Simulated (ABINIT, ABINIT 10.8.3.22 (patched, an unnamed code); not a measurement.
# How the form of the self-energy moves the gap of NaCl (Fm-3m)

How much does the gap of NaCl (Fm-3m) depend on the approximation to the self-energy?

Program: ABINIT 10.8.3.22 (patched build). Level of theory: PBE and many-body steps on it, plane waves. Results are calculated unless marked as measured.

The database entry behind the starting cell differs from later determinations by our own check (an axis about 0.4 % short against later determinations), so it need not match the best structure at ambient conditions.

**1. Starting point**

The structure is cubic, space group Fm-3m (No. 225). The conventional cell has a = 5.620 Å, b = 5.620 Å, c = 5.620 Å, α = 90.00°, β = 90.00°, γ = 90.00°. Na has 6 Cl at 2.81 Å nearest. Nearest to Cl lie 6 Na at 2.81 Å. Farther neighbours and most contacts between anions are not listed.

The cell and positions come from the Crystallography Open Database and are kept as given unless a step says otherwise.

**2. Empty states on the mesh, 4×4×4 mesh, 88 bands**

This step: ABINIT 10.8.3.22 (patched build); DFT, PBE, plane waves, norm-conserving pseudopotentials.

The sums over transitions need many empty states on a uniform mesh; this step solves for them.

Contents of run.abi:

```
acell 3*1.0 Angstrom
rprim 
  0.000000000000 2.810000000000 2.810000000000
  2.810000000000 0.000000000000 2.810000000000
  2.810000000000 2.810000000000 0.000000000000
ntypat 2
znucl 11 17
natom 2
typat 1 2
xred 
  0.000000000000 0.000000000000 0.000000000000
  0.500000000000 0.500000000000 0.500000000000
pp_dirpath "pseudos"
pseudos "Na.upf, Cl.upf"
ecut 38
ngkpt 4 4 4
nshiftk 1
shiftk 0 0 0
kptopt 1
chksymbreak 0
iscf -2
irdden 1
istwfk *1
nband 88
nbdbuf 8
tolwfr 1e-09
nstep 60
prtvol 0
indata_prefix "in"
outdata_prefix "out"
tmpdata_prefix "tmp"
```

Started as:

```console
$ abinit run.abi > log
```

Numbers of over 12 decimals in the logs are rounded to 6 here.

What it wrote:

```text
.Version 10.8.3.22 of ABINIT. v10.8.2 released Aug 2026.

 Symmetries : space group Fm -3 m (#225); Bravais cF (face-center cubic)
[... echo of the input left out ...]
== DATASET  1 ==================================================================
-   mpi_nproc: 1, omp_nthreads: -1 (-1 if OMP is not activated)

--- !DatasetInfo
iteration_state: {dtset: 1, }
dimensions: {natom: 2, nkpt: 8, mband: 88, nsppol: 1, nspinor: 1, nspden: 1, mpw: 3383, }
cutoff_energies: {ecut:  38.0, pawecutdg:  -1.0, }
[...]
2.80427    2.88683    2.90839    2.90839    2.90839    2.91871    2.91871    2.91871
   3.02479    3.02479    3.02479    3.04581    3.10904    3.10905    3.18257    3.18592
 prteigrs : prtvol=0 or 1, do not print more k-points.

== END DATASET(S) ==============================================================
================================================================================

 -outvars: echo values of variables after computation  --------
            nband          88
             nkpt           8
          spgroup         225
 [... the other variables as echoed above ...]

 Calculation completed.
```

It took 52 s on 1 MPI rank of Arm Neoverse V1, shared host; peak memory 0.1 GiB.

This step gave:

```
gap                                                           : 5.150 eV
k of the valence top                                          : 0, 0, 0
k of the conduction bottom                                    : 0, 0, 0
least direct gap                                              : 5.150 eV
k points computed                                             : 8
lowest point of the top converged band, above the valence top : 76.1511 eV
```

On this mesh the gap is 5.150 eV.

The density comes from a self-consistent run that is not shown.

**3. Screening, 4×4×4 mesh, 37 bands, screening to 114.3 eV**

The RPA dielectric matrix is built and inverted for each q.

This step: RPA screening on PBE, plane waves, norm-conserving pseudopotentials.

Edit run.abi of step 2 so:

```diff
@@ -20,10 +20,11 @@
 chksymbreak 0
-iscf -2
-irdden 1
 istwfk *1
-nband 88
-nbdbuf 8
-tolwfr 1e-09
-nstep 60
-prtvol 0
+occopt 1
+irdwfk 1
+optdriver 3
+nband 37
+ecuteps 4.2
+inclvkb 2
+awtr 1
+symchi 1
 indata_prefix "in"
```

Started as:

```console
$ abinit run.abi > log
```

What it wrote:

```text
.Version 10.8.3.22 of ABINIT. v10.8.2 released Aug 2026.

 Symmetries : space group Fm -3 m (#225); Bravais cF (face-center cubic)
[... echo of the input left out ...]
== DATASET  1 ==================================================================
-   mpi_nproc: 1, omp_nthreads: -1 (-1 if OMP is not activated)

--- !DatasetInfo
iteration_state: {dtset: 1, }
dimensions: {natom: 2, nkpt: 8, mband: 37, nsppol: 1, nspinor: 1, nspden: 1, mpw: 3383, }
cutoff_energies: {ecut:  38.0, pawecutdg:  -1.0, }
electrons: {nelect:   1.60000000E+01, charge:   0.00000000E+00, occopt:   1.00000000E+00, tsmear:   1.00000000E-02, }

 SCREENING: Calculation of the susceptibility and dielectric matrices

 Based on a program developped by R.W. Godby, V. Olevano, G. Onida, and L. Reining.
 Incorporated in ABINIT by V. Olevano, G.-M. Rignanese, and M. Torrent.
.Using double precision arithmetic ; gwpc =  8

[... cell and pseudopotentials left out ...]
--------------------------------------------------------------------------------

 ==== K-mesh for the wavefunctions ====
 Number of points in the irreducible wedge :     8
[... list of points left out ...]
 Together with 48 symmetry operations and time-reversal symmetry
 yields    64 points in the full Brillouin Zone.

 ==== Q-mesh for the screening function ====
 Number of points in the irreducible wedge :     8
[... list of points left out ...]
 Together with 48 symmetry operations and time-reversal symmetry
 yields    64 points in the full Brillouin Zone.

 setmesh: FFT mesh size selected  =    27x   27x   27
          total number of points  =        19683

 vcoul_init : cutoff-mode = AUXILIARY_FUNCTION
 q-points for optical limit:   1
     1)      0.000010    0.000020    0.000030

- screening: taking advantage of time-reversal symmetry
- Maximum band index for partially occupied states nbvw = 8
- Remaining bands to be divided among processors   nbcw = 29
- Number of bands treated by each node ~29

 Number of electrons calculated from density =   16.0000; Expected =   16.0000
 average of density, n =  0.053429
 r_s =    1.6471
 omega_plasma =   22.2968 [eV]

 calculating chi0 at frequencies [eV] :
  1    0.000000E+00    0.000000E+00
  2    0.000000E+00    2.229681E+01

--------------------------------------------------------------------------------
  q-point number  1        q = ( 0.000000, 0.000000, 0.000000) [r.l.u.]
--------------------------------------------------------------------------------
[... chi0 elements left out ...]
 For q-point:  0.000010 0.000020 0.000030
  dielectric constant =   2.3604
  dielectric constant without local fields =   2.7744

  Average fulfillment of the sum rule on Im[epsilon] for q-point    1 :     35.73  [%]
[... wings left out ...]
  q-point number  2        q = ( 0.250000, 0.000000, 0.000000) [r.l.u.]
--------------------------------------------------------------------------------
[... chi0 elements left out ...]
  Average fulfillment of the sum rule on Im[epsilon] for q-point    2 :     49.23  [%]

 [... 6 further q-points ...]
```

Wall time 14 s (1 MPI rank); peak memory 0.19 GiB.

Numbers from this step:

* ε∞ with local fields, on this mesh, along the program's q direction: 2.360
* the same without local fields: 2.774
* plasma frequency: 22.30 eV
* plane waves in the screening matrix: 113

Local fields lower ε∞ by 15 %. On a Γ-centred mesh this coarse the value itself is usually too large, while a short band sum pulls it down.

**4. G0W0, Godby-Needs plasmon pole**

The self-energy is evaluated for the states that the input lists, and the levels follow from it, in one-shot runs by the linearised quasiparticle equation.

This step: G0W0 on PBE, plane waves, norm-conserving pseudopotentials.

Edit run.abi of step 3 so:

```diff
@@ -23,8 +23,15 @@
 irdwfk 1
-optdriver 3
+optdriver 4
 nband 37
+gwcalctyp 0
+ecutsigx 38
+symsigma 1
+nkptgw 1
+kptgw 
+  0.0000000000 0.0000000000 0.0000000000
+bdgw 
+  6 12
 ecuteps 4.2
-inclvkb 2
-awtr 1
-symchi 1
+irdscr 1
+ppmodel 1
 indata_prefix "in"
```

Started as:

```console
$ abinit run.abi > log
```

What it wrote:

```text
.Version 10.8.3.22 of ABINIT. v10.8.2 released Aug 2026.

 Symmetries : space group Fm -3 m (#225); Bravais cF (face-center cubic)
[... echo of the input left out ...]
== DATASET  1 ==================================================================
-   mpi_nproc: 1, omp_nthreads: -1 (-1 if OMP is not activated)

--- !DatasetInfo
iteration_state: {dtset: 1, }
dimensions: {natom: 2, nkpt: 8, mband: 37, nsppol: 1, nspinor: 1, nspden: 1, mpw: 3383, }
cutoff_energies: {ecut:  38.0, pawecutdg:  -1.0, }
electrons: {nelect:   1.60000000E+01, charge:   0.00000000E+00, occopt:   1.00000000E+00, tsmear:   1.00000000E-02, }

 SIGMA: Calculation of the GW corrections

 Based on a program developped by R.W. Godby, V. Olevano, G. Onida, and L. Reining.
 Incorporated in ABINIT by V. Olevano, G.-M. Rignanese, and M. Torrent.
.Using double precision arithmetic ; gwpc =  8

[... cell and pseudopotentials left out ...]
--------------------------------------------------------------------------------

 ==== K-mesh for the wavefunctions ====
 Number of points in the irreducible wedge :     8
[... list of points left out ...]
 Together with 48 symmetry operations and time-reversal symmetry
 yields    64 points in the full Brillouin Zone.

 ==== Q-mesh for screening function ====
 Number of points in the irreducible wedge :     8
[... list of points left out ...]
 Together with 48 symmetry operations and time-reversal symmetry
 yields    64 points in the full Brillouin Zone.

 vcoul_init : cutoff-mode = AUXILIARY_FUNCTION
 q-points for optical limit:   1
     1)      0.000010    0.000020    0.000030
 setmesh: FFT mesh size selected  =    45x   45x   45
          total number of points  =        91125

 Number of electrons calculated from density =   16.0000; Expected =   16.0000
 average of density, n =  0.053429
 r_s =    1.6471
 omega_plasma =   22.2968 [eV]

 === KS Band Gaps ===
  >>>> For spin  1
   Minimum direct gap =   5.1497 [eV], located at k-point      :   0.0000  0.0000  0.0000
   Fundamental gap    =   5.1497 [eV], Top of valence bands at :   0.0000  0.0000  0.0000
                                       Bottom of conduction at :   0.0000  0.0000  0.0000
 SIGMA fundamental parameters:
 PLASMON POLE MODEL  1
 number of plane-waves for SigmaX                 3383
 number of plane-waves for SigmaC and W            113
 number of plane-waves for wavefunctions          3383
 number of bands                                    37
 number of independent spin polarizations            1
 number of spinorial components                      1
 number of k-points in IBZ                           8
 number of q-points in IBZ                           8
 number of symmetry operations                      48
 number of k-points in BZ                           64
 number of q-points in BZ                           64
 number of frequencies for dSigma/dE                 9
 frequency step for dSigma/dE [eV]                0.25
 number of omega for Sigma on real axis              0
 max omega for Sigma on real axis  [eV]           0.00
 zcut for avoiding poles [eV]                     0.10

 EPSILON^-1 parameters (SCR file):
 dimension of the eps^-1 matrix on file            113
 dimension of the eps^-1 matrix used               113
 number of plane-waves for wavefunctions          3383
 number of bands                                    37
 number of q-points in IBZ                           8
 number of frequencies                               2
 number of real frequencies                          1
 number of imag frequencies                          1

 matrix elements of self-energy operator (all in [eV])

 Perturbative Calculation

--- !SelfEnergy_ee
iteration_state: {dtset: 1, }
kpoint     : [   0.000,    0.000,    0.000, ]
spin       : 1
KS_gap     :    5.150
QP_gap     :    7.917
Delta_QP_KS:    2.767
data: !SigmaeeData |
     Band     E0 <VxcDFT>   SigX SigC(E0)      Z dSigC/dE  Sig(E)    E-E0       E
        6  -0.539 -14.493 -18.927   2.387   0.816  -0.226 -16.163  -1.669  -2.208
        7  -0.539 -14.493 -18.927   2.387   0.816  -0.226 -16.163  -1.669  -2.208
        8  -0.539 -14.493 -18.927   2.387   0.816  -0.226 -16.163  -1.669  -2.208
        9   4.611  -8.178  -4.163  -2.748   0.867  -0.154  -7.080   1.098   5.709
       10  10.523  -8.376  -3.599  -2.834   0.860  -0.163  -6.706   1.671  12.194
       11  10.523  -8.376  -3.599  -2.834   0.860  -0.163  -6.706   1.671  12.194
       12  10.523  -8.376  -3.599  -2.834   0.860  -0.163  -6.706   1.671  12.194

== END DATASET(S) ==============================================================
================================================================================

 -outvars: echo values of variables after computation  --------
           etotal      0.0000000000E+00
            nband          37
             nkpt           8
          spgroup         225
 [... the other variables as echoed above ...]

 Calculation completed.
```

Run time: 4.3 s. Hardware: 1 MPI rank; peak memory 0.23 GiB.

Numbers from this step:

```
G0W0 gap on the points computed              : 7.917 eV
starting gap on the mesh                     : 5.150 eV
k of the valence top                         : 0, 0, 0
k of the conduction bottom                   : 0, 0, 0
Z at the valence top                         : 0.816
Z at the conduction bottom                   : 0.867
least direct G0W0 gap on the computed points : 7.917 eV
```

The gap on the mesh goes from 5.15 eV to 7.92 eV, a correction of +2.77 eV.

**5. G0W0, Hybertsen-Louie plasmon pole**

Edit run.abi of step 4 so:

```diff
@@ -35,3 +35,3 @@
 irdscr 1
-ppmodel 1
+ppmodel 2
 indata_prefix "in"
```

Started as:

```console
$ abinit run.abi > log
```

What it wrote:

```text
.Version 10.8.3.22 of ABINIT. v10.8.2 released Aug 2026.

 Symmetries : space group Fm -3 m (#225); Bravais cF (face-center cubic)
[... echo of the input left out ...]
== DATASET  1 ==================================================================
-   mpi_nproc: 1, omp_nthreads: -1 (-1 if OMP is not activated)

--- !DatasetInfo
iteration_state: {dtset: 1, }
dimensions: {natom: 2, nkpt: 8, mband: 37, nsppol: 1, nspinor: 1, nspden: 1, mpw: 3383, }
cutoff_energies: {ecut:  38.0, pawecutdg:  -1.0, }
electrons: {nelect:   1.60000000E+01, charge:   0.00000000E+00, occopt:   1.00000000E+00, tsmear:   1.00000000E-02, }

 SIGMA: Calculation of the GW corrections

 Based on a program developped by R.W. Godby, V. Olevano, G. Onida, and L. Reining.
 Incorporated in ABINIT by V. Olevano, G.-M. Rignanese, and M. Torrent.
.Using double precision arithmetic ; gwpc =  8

[... cell and pseudopotentials left out ...]
--------------------------------------------------------------------------------

 ==== K-mesh for the wavefunctions ====
 Number of points in the irreducible wedge :     8
[... list of points left out ...]
 Together with 48 symmetry operations and time-reversal symmetry
 yields    64 points in the full Brillouin Zone.

 ==== Q-mesh for screening function ====
 Number of points in the irreducible wedge :     8
[... list of points left out ...]
 Together with 48 symmetry operations and time-reversal symmetry
 yields    64 points in the full Brillouin Zone.

 vcoul_init : cutoff-mode = AUXILIARY_FUNCTION
 q-points for optical limit:   1
     1)      0.000010    0.000020    0.000030
 setmesh: FFT mesh size selected  =    45x   45x   45
          total number of points  =        91125

 Number of electrons calculated from density =   16.0000; Expected =   16.0000
[...]
number of q-points in BZ                           64
 number of frequencies for dSigma/dE                 9
 frequency step for dSigma/dE [eV]                0.25
 number of omega for Sigma on real axis              0
 max omega for Sigma on real axis  [eV]           0.00
 zcut for avoiding poles [eV]                     0.10

 EPSILON^-1 parameters (SCR file):
 dimension of the eps^-1 matrix on file            113
 dimension of the eps^-1 matrix used               113
 number of plane-waves for wavefunctions          3383
 number of bands                                    37
 number of q-points in IBZ                           8
 number of frequencies                               2
 number of real frequencies                          1
 number of imag frequencies                          1

 matrix elements of self-energy operator (all in [eV])

 Perturbative Calculation

--- !SelfEnergy_ee
iteration_state: {dtset: 1, }
kpoint     : [   0.000,    0.000,    0.000, ]
spin       : 1
KS_gap     :    5.150
QP_gap     :    7.971
Delta_QP_KS:    2.821
data: !SigmaeeData |
     Band     E0 <VxcDFT>   SigX SigC(E0)      Z dSigC/dE  Sig(E)    E-E0       E
        6  -0.539 -14.493 -18.927   2.119   0.890  -0.123 -16.553  -2.060  -2.599
        7  -0.539 -14.493 -18.927   2.119   0.890  -0.123 -16.553  -2.060  -2.599
        8  -0.539 -14.493 -18.927   2.119   0.890  -0.123 -16.553  -2.060  -2.599
        9   4.611  -8.178  -4.163  -3.173   0.905  -0.105  -7.416   0.761   5.372
       10  10.523  -8.376  -3.599  -3.021   0.906  -0.104  -6.786   1.591  12.114
       11  10.523  -8.376  -3.599  -3.021   0.906  -0.104  -6.786   1.591  12.114
       12  10.523  -8.376  -3.599  -3.021   0.906  -0.104  -6.786   1.591  12.114

== END DATASET(S) ==============================================================
================================================================================

 -outvars: echo values of variables after computation  --------
           etotal      0.0000000000E+00
            nband          37
             nkpt           8
          spgroup         225
 [... the other variables as echoed above ...]

 Calculation completed.
```

Run time: 4.2 s. Hardware: 1 MPI rank; peak memory 0.24 GiB.

Numbers from this step:

```yaml
g0w0_gap_on_the_points_computed: 7.971 eV
starting_gap_on_the_mesh: 5.150 eV
k_of_the_valence_top: 0, 0, 0
k_of_the_conduction_bottom: 0, 0, 0
z_at_the_valence_top: 0.89
z_at_the_conduction_bottom: 0.905
least_direct_g0w0_gap_on_the_computed_points: 7.971 eV
```

Against G0W0 in ABINIT (4×4×4 mesh, 37 bands, screening to 114.3 eV, Godby-Needs plasmon pole), the gap moves by +0.054 eV.

**6. G0W0, von der Linden-Horsch plasmon pole**

Edit run.abi of step 5 so:

```diff
@@ -35,3 +35,3 @@
 irdscr 1
-ppmodel 2
+ppmodel 3
 indata_prefix "in"
```

Started as:

```console
$ abinit run.abi > log
```

What it wrote:

```text
.Version 10.8.3.22 of ABINIT. v10.8.2 released Aug 2026.

 Symmetries : space group Fm -3 m (#225); Bravais cF (face-center cubic)
[... echo of the input left out ...]
== DATASET  1 ==================================================================
-   mpi_nproc: 1, omp_nthreads: -1 (-1 if OMP is not activated)

--- !DatasetInfo
iteration_state: {dtset: 1, }
dimensions: {natom: 2, nkpt: 8, mband: 37, nsppol: 1, nspinor: 1, nspden: 1, mpw: 3383, }
cutoff_energies: {ecut:  38.0, pawecutdg:  -1.0, }
[...]
10  10.523  -8.376  -3.599  -3.006   0.914  -0.094  -6.757   1.620  12.143
       11  10.523  -8.376  -3.599  -3.006   0.914  -0.094  -6.757   1.620  12.143
       12  10.523  -8.376  -3.599  -3.006   0.914  -0.094  -6.757   1.620  12.143

== END DATASET(S) ==============================================================
================================================================================

 -outvars: echo values of variables after computation  --------
           etotal      0.0000000000E+00
            nband          37
             nkpt           8
          spgroup         225
 [... the other variables as echoed above ...]

 Calculation completed.
```

Run time: 3.5 s. Hardware: 1 MPI rank; peak memory 0.24 GiB.

Numbers from this step:

| Quantity | Value |
| --- | --- |
| G0W0 gap on the points computed | 8.06 eV |
| starting gap on the mesh | 5.150 eV |
| k of the valence top | 0, 0, 0 |
| k of the conduction bottom | 0, 0, 0 |
| least direct G0W0 gap on the computed points | 8.06 eV |

Against G0W0 in ABINIT (4×4×4 mesh, 37 bands, screening to 114.3 eV, Godby-Needs plasmon pole), the gap moves by +0.143 eV.

**7. One-shot COHSEX**

This step: one-shot COHSEX on PBE, plane waves, norm-conserving pseudopotentials.

Edit run.abi of step 6 so:

```diff
@@ -25,3 +25,3 @@
 nband 37
-gwcalctyp 0
+gwcalctyp 7
 ecutsigx 38
@@ -35,3 +35,2 @@
 irdscr 1
-ppmodel 3
 indata_prefix "in"
```

Started as:

```console
$ abinit run.abi > log
```

What it wrote:

```text
.Version 10.8.3.22 of ABINIT. v10.8.2 released Aug 2026.

 Symmetries : space group Fm -3 m (#225); Bravais cF (face-center cubic)
[... echo of the input left out ...]
== DATASET  1 ==================================================================
-   mpi_nproc: 1, omp_nthreads: -1 (-1 if OMP is not activated)

--- !DatasetInfo
iteration_state: {dtset: 1, }
dimensions: {natom: 2, nkpt: 8, mband: 37, nsppol: 1, nspinor: 1, nspden: 1, mpw: 3383, }
cutoff_energies: {ecut:  38.0, pawecutdg:  -1.0, }
[...]
10  10.523  -8.376  -3.599  -4.123   1.000   0.000  -7.722   0.655  11.178
       11  10.523  -8.376  -3.599  -4.123   1.000   0.000  -7.722   0.655  11.178
       12  10.523  -8.376  -3.599  -4.123   1.000   0.000  -7.722   0.655  11.178

== END DATASET(S) ==============================================================
================================================================================

 -outvars: echo values of variables after computation  --------
           etotal      0.0000000000E+00
            nband          37
             nkpt           8
          spgroup         225
 [... the other variables as echoed above ...]

 Calculation completed.
```

It took 2.8 s on 1 MPI rank; peak memory 0.23 GiB.

Numbers from this step:

```yaml
quasiparticle_gap_on_the_points_computed: 9.356 eV
starting_gap_on_the_mesh: 5.150 eV
k_of_the_valence_top: 0, 0, 0
k_of_the_conduction_bottom: 0, 0, 0
least_direct_quasiparticle_gap_on_the_computed_points: 9.356 eV
```

Against G0W0 in ABINIT (4×4×4 mesh, 37 bands, screening to 114.3 eV, Godby-Needs plasmon pole), the gap moves by +1.439 eV.

(Part 1 of 2 ends here.)

[Paths, hosts, dates, memory and timing lines, banners, echoed tables and standing remarks are left out of the program output.]

[Logs are printed without paths, hosts, clocks, repeated set-up lines and the standing remarks that a program may print on its own settings, such as how far it seeks lower states.]

[Runs of the session that timed out or met a known fault of the program may be left out.]

[Hosts, paths, dates, database ids (printed as entryN), source tags and the programs' standing remarks are cut or masked in the printed files.]

[G0W0 gaps are taken among the corrected bands and points alone; a level outside them can change the order at an edge.]

[Where the unnamed code stands beside ABINIT at settings called matched, ABINIT's density can come from a denser mesh and the files from another edition; pairs whose starting gaps differed by over 0.03 eV were left out, so agreement reads better than it is.]
